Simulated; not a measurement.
## Second-order optical response of CdHOF (model structure)

How strongly does CdHOF (model structure) double the frequency of light? The structure is a model built here, which may or may not match a known phase.

Program: an electronic-structure code. Level of theory: DFT, PBE, plane-wave PAW, default files, scalar-relativistic, independent-particle optical response without local fields. Results are calculated unless marked as measured.

**1. Set-up**

The cell holds 4 atoms: 1 Cd, 1 F, 1 O and 1 H. Its edges and angles: a = 3.232 Å, b = 3.232 Å, c = 29.876 Å, α = 90.0°, β = 90.0°, γ = 60.0°. All Cl replaced by F in a single layer of CdHClO. Vacuum lies along c. The height across the vacuum is the one that the program set for its solve, not the one typed.

**2. Relaxation**

The structure was built or cut out here, so it is relaxed before any spectrum is computed.

This step: DFT, PBE, plane-wave PAW, default files, scalar-relativistic, relaxation.

input.yaml

```yaml
crystal:
  lattice:
    - [3.2320758, 0.0, 0.0]
    - [1.6160379, 2.79905975, 0.0]
    - [0.0, 0.0, 19.44460935]
  atoms:
    - { symbol: Cd, position: [0.0, 0.0, 0.49826459] }
    - { symbol: F, position: [0.33333333, 0.33333333, 0.42188363] }
    - { symbol: O, position: [0.66666667, 0.66666667, 0.5359841] }
    - { symbol: H, position: [0.66666667, 0.66666667, 0.57811637] }
  periodic: [true, true, false]
kpoints:
  mp_grid: { grid: [9, 9, 1] }
scf:
  occupations: { method: fermi_dirac, width: 0.05 }
hamiltonian:
  xc: pbe
  pseudopotentials: { kind: paw }
output:
  forces: true
  stress: true
relax:
  f_tol: 0.02
  max_steps: 50
  cell: {}
```

The run is started by

```sh
dft run input.yaml --threads 4 --pin off --max-ram 8192MiB --backend cpu --events-out ev --progress --plain --runs-dir out
```

Numbers of over 12 decimals in the logs are rounded to 6 here.

Output:

```text
[...]
cell:  # Å, volume = 329.1051 Å³
    - [3.566502, 1.2376253672510394e-17, 0]
    - [1.783251, 3.088681, 0]
    - [0, 0, 29.875769]
  atoms:
    - { symbol: Cd, position: [-6.576442051708941e-18, 2.949029909160572e-17, 0.313379] }
    - { symbol: F, position: [0.333333, 0.333333, 0.279442] }
    - { symbol: O, position: [0.666667, 0.666667, 0.349385] }
    - { symbol: H, position: [0.666667, 0.666667, 0.381783] }
[key lines of the parts left out:]
SCF converged after 7 iterations
Free energy (F): -9646.550000 eV
Fermi energy:    -5.010193 eV
P = ½ c Tr σ = -0.0153 N/m
```

Elapsed: 19 s, on 4 threads of Arm Neoverse V2, shared host; peak memory 0.56 GiB; 70 s of CPU time.

With the open boundary the program solves in a cell lengthened to 29.9 Å along the normal; volumes below are of that cell.

Step by step:

| step | energy less that of the first step (eV) | largest force component (eV/Å) | volume (Å³) |
| --- | --- | --- | --- |
| 1 | 0.0000 | 12.6103 | 270.28 |
| 2 | -2.0646 | 2.7341 | 280.52 |
| 3 | -2.5857 | 0.5518 | 298.61 |
| 4 | -2.6350 | 0.2713 | 311.89 |
| 5 | -2.6329 | 0.5070 | 316.53 |
| 6 | -2.6364 | 0.0520 | 315.79 |
| 7 | -2.6363 | 0.0016 | 315.93 |
| 8* | -2.7177 | 0.0143 | 315.93 |
| 9 | -2.7270 | 0.0457 | 323.94 |
| 10 | -2.7258 | 0.0182 | 328.47 |
| 11* | -2.7352 | 0.0188 | 328.47 |
| 12 | -2.7349 | 0.0106 | 329.11 |
| 13* | -2.7352 | 0.0105 | 329.11 |

Relaxation steps marked * repeat the geometry before them on a plane-wave basis chosen anew for their cell, so energy and pressure can jump there.

Forces are held to the 6 operations that the run works with; a distortion that breaks them can't arise in this run.

| cell as run | before | after | change |
| --- | --- | --- | --- |
| a (Å) | 3.232 | 3.567 | +10.3 % |
| b (Å) | 3.232 | 3.567 | +10.3 % |

The atoms that moved most (Å, along periodic axes as changes of fractional coordinates times the final cell, across vacuum about the mean position):

| atom | dx | dy | dz | length |
| --- | --- | --- | --- | --- |
| Cd1 | 0.000 | 0.000 | -0.326 | 0.326 |
| H4 | 0.000 | 0.000 | 0.165 | 0.165 |
| F2 | 0.000 | 0.000 | 0.145 | 0.145 |
| O3 | 0.000 | 0.000 | 0.016 | 0.016 |

Final coordinates:

```xyz
4
Lattice="3.5665 0.0000 0.0000 1.7833 3.0887 0.0000 0.0000 0.0000 29.8758" Properties=species:S:1:pos:R:3
Cd    0.0000    0.0000    9.3624
F     1.7833    1.0296    8.3485
O     3.5665    2.0591   10.4381
H     3.5665    2.0591   11.4060
```

The relaxation ends with a largest force component of 0.010 eV/Å.

**3. Ground state and bands**

First the ground state: is it a metal or has it a gap?

This step: DFT, PBE, plane-wave PAW, default files, scalar-relativistic, ground state.

input.yaml

```yaml
crystal:
  lattice:
    - [3.5665019487, 0.0, 0.0]
    - [1.7832509744, 3.0886812902, 0.0]
    - [0.0, 0.0, 29.875769194]
  atoms:
    - { symbol: Cd, position: [0.0, 0.0, 0.3133789582] }
    - { symbol: F, position: [0.3333333333, 0.3333333333, 0.2794421278] }
    - { symbol: O, position: [0.6666666667, 0.6666666667, 0.3493847546] }
    - { symbol: H, position: [0.6666666667, 0.6666666667, 0.3817825341] }
  periodic: [true, true, false]
kpoints:
  mp_grid: { grid: [9, 9, 1] }
  band_path:
    path:
      - [0.0, 0.0, 0.0]
      - [0.0, -0.5, 0.0]
      - [0.33333333, -0.33333333, 0.0]
      - [0.0, 0.0, 0.0]
    npoints: 20
scf:
  occupations: { method: fermi_dirac, width: 0.05 }
  n_extra_bands: 8
hamiltonian:
  xc: pbe
  pseudopotentials: { kind: paw }
output:
  forces: true
  stress: true
  populations: true
  write_bands: true
  write_density: true
  write_potential: true
  elf: true
  volumetric_format: npy
```

Output:

```text
[...]
Crystal: 4 atoms, lattice volume = 329.105 Å³
Basis set: ecut = 420 eV, 6321 PW (Γ), exchange–correlation on 48×48×400 points (8 copies of the dense FFT grid, shifted against one another)
Bands: 25, of which v1, the nominal top of the filled ones, is band 17 counted from 1 (16 counted from 0)
[...]
k-points: 12 of 81 (time reversal used)
[...]
SCF 1 converged in 7 iterations: F = -9646.550000 eV  dr2 = 6.80e-8
[...]
SCF converged after 7 iterations
Free energy (F): -9646.550000 eV
[...]
Fermi energy:    -5.010050 eV
[...]
```

The job ended after 6.8 s (4 threads; peak memory 0.7 GiB; 26 s of CPU time).

Numbers from this step:

```
free energy                  : -9646.5500 eV
Fermi energy                 : -5.010 eV
gap by band count            : 2.751 eV
electrons                    : 34
symmetry operations          : 6
gap on the k-mesh            : 2.751 eV
gap on the path              : 2.751 eV
least direct gap on the path : 2.751 eV
```

There is a gap, 2.75 eV on the path. The cell is left with forces up to 0.01 eV/Å after its relaxation.

**4. Spectrum**

The spectrum is a sum over vertical transitions between filled and empty bands at the fixed density, so many empty bands are needed.

This step: DFT, PBE, plane-wave PAW, default files, scalar-relativistic, independent-particle optical response without local fields.

input.yaml, the sections that differ from step 3:

```yaml
kpoints:
  mp_grid: { grid: [9, 9, 1] }
scf:
  occupations: { method: fixed }
output:
  optics:
    e_range: [0, 15]
    de: 0.05
    sigma: 0.1
    nscf_kmesh: { grid: [15, 15, 1] }
    bands: { spectra_wanted_up_to: 15 }
# crystal, hamiltonian: as in step 3
```

Output:

```text
[...]
Crystal: 4 atoms, lattice volume = 329.105 Å³
Basis set: ecut = 420 eV, 6321 PW (Γ)
Bands: 21, of which v1, the nominal top of the filled ones, is band 17 counted from 1 (16 counted from 0)
Symmetry: 6 space group operations
[...]
k-points: 12 of 81 (time reversal used)
[...]
SCF iter   1: F=—  HF=-9646.549168 eV  |F-HF|=—  |Δ(HF+E_count)|=         —  Δρ=9.77e-4  dr2=3.96e-3  ethr=1.77e-3  ⟨swp⟩=6.0  Hψ=1163  notcnv=0  defer=24
[...]
SCF iter  11: F=-9646.550094 eV  HF=-9646.550094 eV  |F-HF|=5.46e-11  |Δ(HF+E_count)|=  2.91e-11  Δρ=1.66e-8  dr2=6.05e-13  ethr=1.00e-12  ⟨swp⟩=13.4  Hψ=1240  notcnv=0
SCF 1 converged in 11 iterations: F = -9646.550094 eV  dr2 = 6.05e-13
[...]
NSCF: frozen V_eff on 27 k-points
[...]
output.optics: what the bands over the 65 summed would add to eps1, eps2 and the energy-loss function is held between a lower and an upper bound (8 Lanczos steps). eps1, eps2 and their loss function (loss_summed_bands) are given on every row as the summed bands alone make them. Along an axis, on a row where the two bounds hold the loss function to about 1 % of the greater of itself and 0.5 % of |1/eps|, its cell (loss_completed) is given, with the completed eps1 and eps2 that it is formed of (a cell that is left empty reads nan in the table and null in the record). The two bounds hold it so along every axis on all 301 rows up to 15.000 eV. [rest of the remark cut]
SCF converged after 11 iterations
Free energy (F): -9646.550094 eV
[...]
Internal energy: -9646.550094 eV  (E = F + TS)
E sigma→0 (E₀):  -9646.550094 eV
Fermi energy:    -6.440987 eV
[...]
--- Band table (eV; the first three rows and the last of 12) ---
  k-point 0: bands = [... 13 lower, -7.8741, -7.8741, -6.4410, -6.4410, -3.6886 (-3.6886°), -2.0390 (-2.0417°), -1.3729, -0.4763]
  k-point 1: bands = [... 13 lower, -7.9191, -7.8996, -6.6745, -6.4718, -3.3240 (-3.3239°), -1.8305 (-1.8333°), -1.1770, -0.2632]
  k-point 2: bands = [... 13 lower, -8.0711, -7.9553, -7.1684, -6.5229, -2.4659 (-2.4659°), -1.2336 (-1.2363°), -0.6033, 0.3316]
  k-point 11: bands = [... 13 lower, -8.4549, -8.0978, -7.9091, -6.9441, 0.7440, 1.2521, 2.2673, 2.5267]
  ° read free of the cell's end (the report's vacuum.weakly_bound_levels)
```

It took 41 s on 4 threads; peak memory 1.2 GiB; 2.6 min of CPU time.

Numbers from this step:

| Item | Value |
| --- | --- |
| static polarisability along x | 0.8137 Å |
| onset (0.5 % absorbance, or the direct gap if higher) | 2.788 eV |
| strongest absorbance peak | 13.87 eV |
| peak absorbance | 6.828 % |
| least direct gap on the mesh | 2.752 eV |
| bands summed | 65 |
| spectra valid up to | 20.87 eV |
| program's estimate of the k-sum error in Im epsilon | 0.09 % |
| electrons in the f-sum | 8.585 |

The absorbance of the free sheet, E ∥ x or y has structure finer than the step of the table below, so its rows give means over 0.5 eV, whole bins alone (the curve runs from 0 to 15 eV). Peaks (eV: height): 9.10: 5.31, 10.60: 5.24, 11.35: 5.20, 12.10: 5.32, 13.00: 4.92, 13.85: 6.79.

The absorbance of the free sheet, E ∥ x or y by photon energy; means over each step:

photon energy (eV), absorbance of the free sheet, E ∥ x or y (%) and a bar:
```
      2.0       0.00 
      2.5       0.04 
      3.0       0.66 ###
      3.5       0.65 ###
      4.0       0.86 ####
      4.5       1.92 ##########
      5.0       1.68 #########
      5.5       1.55 ########
      6.0       2.37 ############
      6.5       2.63 #############
      7.0       2.79 ##############
      7.5       2.91 ###############
      8.0       3.22 ################
      8.5       4.52 #######################
      9.0       4.91 #########################
      9.5       3.61 ##################
     10.0       3.09 ################
     10.5       4.71 ########################
     11.0       4.08 #####################
     11.5       4.38 ######################
     12.0       4.34 ######################
     12.5       3.88 ####################
     13.0       4.35 ######################
     13.5       4.03 ####################
     14.0       5.93 ##############################
     14.5       4.79 ########################
```

**5. Second-order susceptibility**

The static χ(2) follows from first-order wave functions by the 2n+1 theorem, local fields included.

This step: DFT, PBE, plane-wave PAW, default files, scalar-relativistic, static second-order response by perturbation theory.

input.yaml, as its differences from that of step 4:

```diff
@@ -18,8 +18,3 @@
   pseudopotentials: { kind: paw }
-output:
-  optics:
-    e_range: [0, 15]
-    de: 0.05
-    sigma: 0.1
-    nscf_kmesh: { grid: [15, 15, 1] }
-    bands: { spectra_wanted_up_to: 15 }
+dielectric:
+  raman: true
```

Output:

```text
[...]
Crystal: 4 atoms, lattice volume = 329.105 Å³
Basis set: ecut = 420 eV, 6321 PW (Γ), exchange–correlation on 48×48×400 points (8 copies of the dense FFT grid, shifted against one another)
Bands: 21, of which v1, the nominal top of the filled ones, is band 17 counted from 1 (16 counted from 0)
[...]
k-points: 25 of 81 (irreducible under 2 space group operations, time reversal used)
[...]
SCF 1 converged in 10 iterations: F = -9646.550000 eV  dr2 = 9.02e-12
[...]
DFPT response loops at Γ: preconditioner auto → none (the input reference at scf.mixing.eps_inf says where Resta's filter doesn't serve); β = 0.50; Broyden in place of MSR1
[...]
Bands: 18, of which v1, the nominal top of the filled ones, is band 17 counted from 1 (16 counted from 0)
k-points: 30 of 100 (irreducible under 2 space group operations, time reversal used)
[...]
SCF 1 converged in 7 iterations: F = -9646.545430 eV  dr2 = 4.73e-11
[...]
SCF converged after 10 iterations
Free energy (F): -9646.550000 eV
[...]
Fermi energy:    -6.441082 eV
[...]
ε∞ (high-frequency dielectric tensor):
[...]
α∞ (the layer's polarisability for a field applied outside it; Å, Gaussian; ε∞ is over the cell's 29.876 Å):
[...]
solved inside a basis spanned on kpoints, on 10×10×1 k-points: ε∞ is read to err by 1.4e-3, Z* by 2.2e-2 e (field_mesh: kpoints solves on kpoints); Z* is corrected for what the basis lacks
[...]
```

The job ended after 2.6 min (4 threads; peak memory 2 GiB; 9.6 min of CPU time).

This step gave:

* largest chi(2) component at low energy: 1.457 nm pm/V

Static second-order susceptibility; symmetry ties some of these components together, cell value times cell height. Chi2, by row:

| component | χ(2) (nm·pm/V) |
| --- | --- |
| xxy | 0.34 |
| xxz | -1.46 |
| yyy | -0.34 |
| yyz | -1.46 |
| zzz | -0.45 |

**6. Outcome**

- gap on the path: 2.75 eV
- least direct gap on the path: 2.75 eV
- static polarisability along x: 0.814 Å
- onset (0.5 % absorbance, or the direct gap if higher): 2.79 eV
- strongest absorbance peak: 13.9 eV
- peak absorbance: 6.83 %
- largest chi(2) component at low energy (second-order susceptibility): 1.46 nm pm/V

The largest component at low energy is 1.46 nm pm/V. In the base spectrum excitons and phonon-assisted transitions are missing, and so are local fields; PBE gaps are as a rule too small, which pulls the onset down and the polarisability up. In the base run ε includes the program's bounded estimate of what the bands above those summed add. In the base run the cell is 29.9 Å high, and the in-plane polarisability is (ε − 1) times that height over 4π; a run in another cell uses its own height.

[Logs are printed without paths, hosts, clocks, repeated set-up lines and the standing remarks that a program may print on its own settings, such as how far it seeks lower states.]

[Hosts, paths, dates, database ids (printed as entryN), source tags and the programs' standing remarks are cut or masked in the printed files.]
